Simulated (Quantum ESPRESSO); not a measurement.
Entries from a set of simulations; values are calculated unless marked as measured.

ZnSe (Stilleite): converging a phonon run. Symmetry: F-43m, No. 216, cubic system. Conventional cell: a = 5.567 Å, b = 5.567 Å, c = 5.567 Å, α = 90.00°, β = 90.00°, γ = 90.00°. Nearest to Zn lie 4 Se at 2.41 Å. Nearest to Se lie 4 Zn at 2.41 Å. Farther neighbours and most contacts between anions are not listed. The calculation used DFT LDA, scalar-relativistic, plane waves, PseudoDojo norm-conserving pseudopotentials in Quantum ESPRESSO 7.5, with cutoff 86 Ry, 8×8×8 k-mesh, fixed occupations, response threshold 1.00e-18, field response on, q point (0, 0, 0) in one of its runs. The space group after relaxation is F-43m. The volume per atom is 21.6 Å³, the gap on the k-mesh is 1.25 eV and the highest optical zone-centre mode (no LO-TO term) is 219.3 cm⁻¹. The highest mode moved by the LO-TO term (probably not converged in the k mesh) is 251.9 cm⁻¹. The mean high-frequency dielectric constant (probably not converged in the k mesh) is 8.35. The largest Born charge in size (third of the trace) (probably not converged in the k mesh) is 2.03 e. The mean static dielectric constant (probably not converged in the k mesh) is 11.0. The imaginary optical modes at the zone centre (no q mesh in this session) are none. The shift between the two tightest values of ecutwfc is 0.030 cm⁻¹, the shift between the two tightest values of k divisions is 0.0100 cm⁻¹ and the shift between the two tightest values of ecutrho/ecutwfc is 0.040 cm⁻¹. The step to the tightest ecutrho/ecutwfc moves no mode (acoustic ones at Γ apart) by more than 0.05 cm⁻¹, and from ecutrho/ecutwfc 8 on these modes hold within 1 cm⁻¹ of the tightest run. Over the series in ecutrho/ecutwfc the highest listed mode runs from 219.3 to 219.3 cm⁻¹. The field response is not converged in its k mesh. ε∞, the Born charges and what follows from them are probably not converged in the k mesh. These are harmonic frequencies at zero temperature: anharmonic shifts and linewidths and thermal expansion are left out.

Wall times in the study that this comes from, which may hold more runs than are used here (LDA, ZnSe, 2 atoms), on shared hosts:

| program | run | k-mesh | cutoff | hardware | runs | wall time |
| --- | --- | --- | --- | --- | --- | --- |
| Quantum ESPRESSO's pw.x | SCF | 2×2×2 to 12×12×12 | 30 Ry to 108 Ry | 4 MPI ranks of Arm Neoverse V1 | 22 | 2.8 to 31 s each |
| Quantum ESPRESSO's pw.x | cell relaxation | 8×8×8 | 103 Ry | 4 MPI ranks of Arm Neoverse V1 | 1 | 99 s |
| Quantum ESPRESSO's ph.x | phonons by linear response | 8×8×8 to 12×12×12 | 69 Ry to 108 Ry | 4 MPI ranks of Arm Neoverse V1 | 10 | 4.4 to 17 min each |
| Quantum ESPRESSO's dynmat.x | zone-centre modes, IR and Raman | 8×8×8 | 86 Ry | 1 thread of Arm Neoverse V1 | 2 | 0.45 to 0.46 s each |
| Quantum ESPRESSO's ph.x | phonons by linear response (altered settings) | 2×2×2 to 8×8×8 | 30 Ry to 86 Ry | 4 MPI ranks of Arm Neoverse V1 | 7 | 60 s to 3.7 min each |

Each time is that of one step. Some steps read the files of earlier runs, which need not all be listed here.

[Hosts, paths, dates, database ids (printed as entryN), source tags and the programs' standing remarks are cut or masked in the printed files.]
